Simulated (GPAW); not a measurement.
# BN (Qingsongite): what the settings do to the optical spectrum

Aim: to see which settings the spectrum of BN (Qingsongite) depends on, and what each costs.

Main program and level: GPAW 26.7.0; DFT, PBE, plane-wave PAW (GPAW data sets), scalar-relativistic, RPA, optical limit.

Report form: the programs' logs are mostly left out.

## (1) Set-up

Symmetry: F-43m, No. 216, cubic system. Conventional cell: a = 3.615 Å, b = 3.615 Å, c = 3.615 Å, α = 90.00°, β = 90.00°, γ = 90.00°. N has 4 B at 1.57 Å nearest. Nearest to B lie 4 N at 1.57 Å. Farther neighbours and most contacts between anions are not listed.

Structure file:

```cif
data_structure
_symmetry_space_group_name_H-M 'P 1'
_symmetry_Int_Tables_number 1
_cell_length_a 2.5562
_cell_length_b 2.5562
_cell_length_c 2.5562
_cell_angle_alpha 60.000
_cell_angle_beta 60.000
_cell_angle_gamma 60.000
_cell_volume 11.81
loop_
_atom_site_label
_atom_site_type_symbol
_atom_site_fract_x
_atom_site_fract_y
_atom_site_fract_z
_atom_site_occupancy
N1 N 0.75000 0.75000 0.75000 1
B2 B 0.00000 0.00000 0.00000 1
```

## (2) Bands for the response

The response needs many more empty bands than the density does.

This step: DFT, PBE, plane-wave PAW (GPAW data sets), scalar-relativistic, bands at fixed density (GPAW 26.7.0).

File nscf.py:

```python
from ase.dft.bandgap import bandgap
from gpaw import GPAW, FermiDirac

calc = GPAW('gs.gpw').fixed_density(kpts={'size': (19, 19, 19), 'gamma': True}, nbands=20, convergence={'bands': 14},
                                    occupations=FermiDirac(0.001), txt='nscf.txt')
print('gap (eV)', bandgap(calc, output=None)[0])
print('direct gap (eV)', bandgap(calc, direct=True, output=None)[0])
print('top band over the Fermi level (eV)', min(calc.get_eigenvalues(kpt=k)[13] for k in range(len(calc.get_ibz_k_points()))) - calc.get_fermi_level())
calc.write('full.gpw', mode='all')
```

The run is started by

```
OMP_NUM_THREADS=1 python nscf.py
```

Elapsed: 22 s, on 1 thread of Arm Neoverse V1, shared host; peak memory 0.17 GiB.

Read-outs, printed or worked out from the files:

| Item | Value |
| --- | --- |
| gap on the k-mesh | 4.450 eV |
| direct gap on the mesh | 8.799 eV |

## (3) Dielectric function, RPA

Local fields let the induced charge screen the field inside the cell, which as a rule lowers ε, most along directions where the density is uneven.

This step: DFT, PBE, plane-wave PAW (GPAW data sets), scalar-relativistic, RPA, optical limit (GPAW 26.7.0).

File df.py:

```python
from gpaw.response.df import DielectricFunction

df = DielectricFunction('full.gpw', frequencies={'type': 'nonlinear', 'domega0': 0.03, 'omega2': 8},
                        ecut=70,
                        eta=0.12,
                        nbands=14,
                        txt='df.txt')
for direction in ['x']:
    df.get_dielectric_function(xc='RPA', direction=direction, filename=f'df_{direction}.csv')
```

The run is started by

```
OMP_NUM_THREADS=1 python df.py
```

Elapsed: 4.2 s, on 1 thread; peak memory 0.2 GiB.

Read-outs, printed or worked out from the files:

* electronic dielectric constant ε∞, mean over x, y and z (by symmetry where fewer were run): 4.517
* main peak of Im epsilon, first axis: 12.17 eV

Values under the direct gap are tails of Lorentzian lines. Im ε, E ∥ x against photon energy; read off at these points:

```csv
photon energy (eV),"Im ε, E ∥ x"
0.00,0
0.50,0.00269
1.00,0.00545
1.50,0.00833
2.00,0.0114
2.50,0.0148
3.00,0.0185
3.50,0.0228
4.00,0.0278
4.50,0.0337
5.00,0.0411
5.50,0.0503
6.00,0.0623
6.50,0.0788
7.00,0.103
7.50,0.140
8.00,0.210
8.50,0.404
9.00,1.87
9.50,4.25
10.00,7.34
10.50,7.31
11.00,9.56
11.50,11.1
12.00,14.1
12.18,14.6
12.50,11.0
13.00,8.86
13.50,6.28
13.77,7.32
```

The Im ε, E ∥ x has its highest peak at 12.2 eV. 

## (4) Scissors of 0.25 eV

The gap is opened by hand; the transitions move up and the static response falls.

df.py: that of step 3 with these lines changed.

```diff
@@ -6,2 +6,3 @@
                         nbands=14,
+                        eshift=0.25,
                         txt='df.txt')
```

The run is started by

```
OMP_NUM_THREADS=1 python df.py
```

The job ended after 4.3 s (1 thread; peak memory 0.2 GiB).

Read-outs, printed or worked out from the files:

* electronic dielectric constant ε∞, mean over x, y and z (by symmetry where fewer were run): 4.452
* main peak of Im epsilon, first axis: 12.41 eV

The runs together. Im ε against photon energy; read off at these points:

```csv
photon energy (eV),base run,scissors of 0.25 eV
0.250,0.00134,0.00126
0.500,0.00269,0.00253
0.750,0.00406,0.00381
1.000,0.00545,0.00511
1.250,0.00687,0.00644
1.500,0.00833,0.00781
1.750,0.00983,0.00922
2.000,0.0114,0.0107
2.250,0.0130,0.0122
2.500,0.0148,0.0138
2.750,0.0166,0.0155
3.000,0.0185,0.0173
3.250,0.0206,0.0192
3.500,0.0228,0.0212
3.750,0.0252,0.0234
4.000,0.0278,0.0258
4.250,0.0306,0.0283
4.500,0.0337,0.0311
4.750,0.0372,0.0342
5.000,0.0411,0.0377
5.250,0.0454,0.0415
5.500,0.0503,0.0458
5.750,0.0559,0.0507
6.000,0.0623,0.0563
6.250,0.0699,0.0627
6.500,0.0788,0.0703
6.750,0.0895,0.0792
7.000,0.103,0.0899
7.250,0.119,0.103
7.500,0.140,0.119
7.750,0.169,0.141
8.000,0.210,0.169
8.250,0.276,0.210
8.500,0.404,0.276
8.750,0.829,0.404
9.000,1.87,0.831
9.250,2.73,1.88
9.500,4.25,2.72
9.750,5.70,4.27
10.000,7.34,5.71
10.250,7.22,7.38
10.500,7.31,7.23
10.750,8.27,7.25
11.000,9.56,8.28
11.250,10.4,9.54
11.500,11.1,10.3
11.750,13.9,11.2
12.000,14.1,13.9
12.181,14.6,14.2
12.250,14.0,14.0
12.423,11.9,14.6
12.500,11.0,14.1
12.750,10.3,11.0
13.000,8.86,10.3
13.250,6.06,8.84
13.500,6.28,6.09
13.750,7.29,6.29
```

ε∞ goes from 4.52 to 4.45 and the main peak goes from 12.2 to 12.4 eV, at about the same cost with the bands' step included (this step alone took 4.3 s, against 4.2 s).

## (5) Scissors of 0.5 eV

df.py: that of step 4 with these lines changed.

```diff
@@ -6,3 +6,3 @@
                         nbands=14,
-                        eshift=0.25,
+                        eshift=0.5,
                         txt='df.txt')
```

The run is started by

```
OMP_NUM_THREADS=1 python df.py
```

Wall time 4.3 s (1 thread); peak memory 0.2 GiB.

Read-outs, printed or worked out from the files:

```
electronic dielectric constant ε∞, mean over x, y and z (by symmetry where fewer were run) : 4.388
main peak of Im epsilon, first axis                                                        : 12.66 eV
```

The runs together. Table of Im ε by photon energy; read off at these points:

```csv
photon energy (eV),base run,scissors of 0.5 eV
0.00,0,0
0.50,0.00269,0.00238
1.00,0.00545,0.00480
1.50,0.00833,0.00733
2.00,0.0114,0.0100
2.50,0.0148,0.0129
3.00,0.0185,0.0161
3.50,0.0228,0.0198
4.00,0.0278,0.0239
4.50,0.0337,0.0288
5.00,0.0411,0.0347
5.50,0.0503,0.0419
6.00,0.0623,0.0511
6.50,0.0788,0.0631
7.00,0.103,0.0795
7.50,0.140,0.103
8.00,0.210,0.141
8.50,0.404,0.211
9.00,1.87,0.405
9.50,4.25,1.88
10.00,7.34,4.26
10.50,7.31,7.34
11.00,9.56,7.31
11.50,11.1,9.53
12.00,14.1,11.2
12.18,14.6,13.4
12.50,11.0,14.0
12.67,10.5,14.6
13.00,8.86,11.0
13.50,6.28,8.80
13.77,7.32,6.03
```

ε∞ goes from 4.52 to 4.39 and the main peak goes from 12.2 to 12.7 eV, at about the same cost with the bands' step included (this step alone took 4.3 s, against 4.2 s).

## (6) Scissors of 0.75 eV

df.py: that of step 5 with these lines changed.

```diff
@@ -6,3 +6,3 @@
                         nbands=14,
-                        eshift=0.5,
+                        eshift=0.75,
                         txt='df.txt')
```

The run is started by

```
OMP_NUM_THREADS=1 python df.py
```

The job ended after 4.3 s (1 thread; peak memory 0.2 GiB).

Numbers from this step:

```
electronic dielectric constant ε∞, mean over x, y and z (by symmetry where fewer were run) : 4.327
main peak of Im epsilon, first axis                                                        : 12.91 eV
```

The runs together. Table of Im ε by photon energy; read off at these points:

```csv
photon energy (eV),base run,scissors of 0.75 eV
0.00,0,0
0.50,0.00269,0.00224
1.00,0.00545,0.00452
1.50,0.00833,0.00690
2.00,0.0114,0.00941
2.50,0.0148,0.0121
3.00,0.0185,0.0151
3.50,0.0228,0.0185
4.00,0.0278,0.0223
4.50,0.0337,0.0267
5.00,0.0411,0.0321
5.50,0.0503,0.0385
6.00,0.0623,0.0466
6.50,0.0788,0.0570
7.00,0.103,0.0709
7.50,0.140,0.0905
8.00,0.210,0.120
8.50,0.404,0.170
9.00,1.87,0.277
9.50,4.25,0.835
10.00,7.34,2.74
10.50,7.31,5.72
11.00,9.56,7.23
11.50,11.1,8.28
12.00,14.1,10.3
12.18,14.6,10.6
12.50,11.0,14.0
12.92,9.60,14.6
13.00,8.86,14.1
13.50,6.28,10.3
13.77,7.32,8.52
```

ε∞ goes from 4.52 to 4.33 and the main peak goes from 12.2 to 12.9 eV, at about the same cost with the bands' step included (this step alone took 4.3 s, against 4.2 s).

## (7) Scissors of 1 eV

df.py: that of step 6 with these lines changed.

```diff
@@ -6,3 +6,3 @@
                         nbands=14,
-                        eshift=0.75,
+                        eshift=1,
                         txt='df.txt')
```

The run is started by

```
OMP_NUM_THREADS=1 python df.py
```

It took 4.2 s on 1 thread; peak memory 0.2 GiB.

This step gave:

* electronic dielectric constant ε∞, mean over x, y and z (by symmetry where fewer were run): 4.268
* main peak of Im epsilon, first axis: 13.16 eV

The Im ε has structure finer than the step of the table below, so its rows give means over 0.5 eV, whole bins alone (the curve runs from 0 to 14.0 eV). Peaks (eV: height): base run 12.18: 14.6; scissors of 1 eV 13.17: 14.6.

The runs together. Im ε against photon energy; means over each step:

```csv
photon energy (eV),base run,scissors of 1 eV
0.5,0.00269,0.00211
1.0,0.00545,0.00427
1.5,0.00833,0.00650
2.0,0.0114,0.00886
2.5,0.0148,0.0114
3.0,0.0185,0.0142
3.5,0.0228,0.0173
4.0,0.0278,0.0208
4.5,0.0338,0.0249
5.0,0.0411,0.0297
5.5,0.0504,0.0356
6.0,0.0625,0.0428
6.5,0.0791,0.0519
7.0,0.103,0.0639
7.5,0.142,0.0804
8.0,0.214,0.104
8.5,0.450,0.143
9.0,1.79,0.216
9.5,4.25,0.450
10.0,6.85,1.80
10.5,7.56,4.25
11.0,9.49,6.84
11.5,11.6,7.57
12.0,14.2,9.49
12.5,11.5,11.6
13.0,8.42,14.2
13.5,6.46,11.5
```

ε∞ goes from 4.52 to 4.27, at about the same cost with the bands' step included (this step alone took 4.2 s, against 4.2 s).

## (8) Scissors of 1.5 eV

A scissors shift moves all empty bands up rigidly, as a cheap stand-in for the quasiparticle correction.

df.py: that of step 7 with these lines changed.

```diff
@@ -6,3 +6,3 @@
                         nbands=14,
-                        eshift=1,
+                        eshift=1.5,
                         txt='df.txt')
```

The run is started by

```
OMP_NUM_THREADS=1 python df.py
```

Elapsed: 4.2 s, on 1 thread; peak memory 0.2 GiB.

Numbers from this step:

| Quantity | Value |
| --- | --- |
| electronic dielectric constant ε∞, mean over x, y and z (by symmetry where fewer were run) | 4.157 |

The Im ε has structure finer than the step of the table below, so its rows give means over 0.5 eV, whole bins alone (the curve runs from 0 to 14.0 eV). Peaks (eV: height): base run 12.18: 14.6; scissors of 1.5 eV 13.69: 14.6.

The runs together. Table of Im ε by photon energy; means over each step:

```csv
photon energy (eV),base run,scissors of 1.5 eV
0.5,0.00269,0.00189
1.0,0.00545,0.00380
1.5,0.00833,0.00579
2.0,0.0114,0.00788
2.5,0.0148,0.0101
3.0,0.0185,0.0125
3.5,0.0228,0.0152
4.0,0.0278,0.0182
4.5,0.0338,0.0217
5.0,0.0411,0.0257
5.5,0.0504,0.0305
6.0,0.0625,0.0363
6.5,0.0791,0.0434
7.0,0.103,0.0525
7.5,0.142,0.0645
8.0,0.214,0.0810
8.5,0.450,0.105
9.0,1.79,0.143
9.5,4.25,0.216
10.0,6.85,0.454
10.5,7.56,1.80
11.0,9.49,4.25
11.5,11.6,6.86
12.0,14.2,7.55
12.5,11.5,9.50
13.0,8.42,11.6
13.5,6.46,14.2
```

ε∞ goes from 4.52 to 4.16, at about the same cost with the bands' step included (this step alone took 4.2 s, against 4.2 s).

## (9) The ladder

Times include the step that made the bands; memory is that of the last step alone.

Times are for 1 thread of Arm Neoverse V1, shared host. Results by setting:

```csv
no.,run,"electronic dielectric constant ε∞, mean over x, y and z (by symmetry where fewer were run)",time,memory (GiB)
1,"dielectric function, RPA",4.517,26 s,0.2
2,scissors of 0.25 eV,4.452,26 s,0.2
3,scissors of 0.5 eV,4.388,26 s,0.2
4,scissors of 0.75 eV,4.327,27 s,0.2
5,scissors of 1 eV,4.268,26 s,0.2
6,scissors of 1.5 eV,4.157,26 s,0.2
```

## (10) Summary of results

```json
{
  "electronic dielectric constant ε∞, mean over x, y and z (by symmetry where fewer were run) (RPA)": "4.52",
  "main peak of Im epsilon, first axis": "12.2 eV"
}
```

**Reading.** ε∞ moves most in “scissors of 1.5 eV” (-8 %), “scissors of 1 eV” (-6 %) and “scissors of 0.75 eV” (-4 %). On the mesh the gap is 4.45 eV and the least direct gap 8.80 eV, so on this mesh the band edges lie at different points. Across the runs of step 9 the electronic dielectric constant ε∞, mean over x, y and z (by symmetry where fewer were run) runs from 4.16 (scissors of 1.5 eV) to 4.52 (dielectric function, RPA). Excitons and phonon-assisted transitions are missing; PBE gaps are as a rule too small, which pulls the onset down and ε∞ up. The sum runs over mesh points, so small or evenly spaced maxima can still be ripples of the mesh.

[Machine, clock and banner lines and Python warnings are left out of the logs.]

[Logs are printed without paths, hosts, clocks, repeated set-up lines and the standing remarks that a program may print on its own settings, such as how far it seeks lower states.]

[Hosts, paths, dates, database ids (printed as entryN), source tags and the programs' standing remarks are cut or masked in the printed files.]
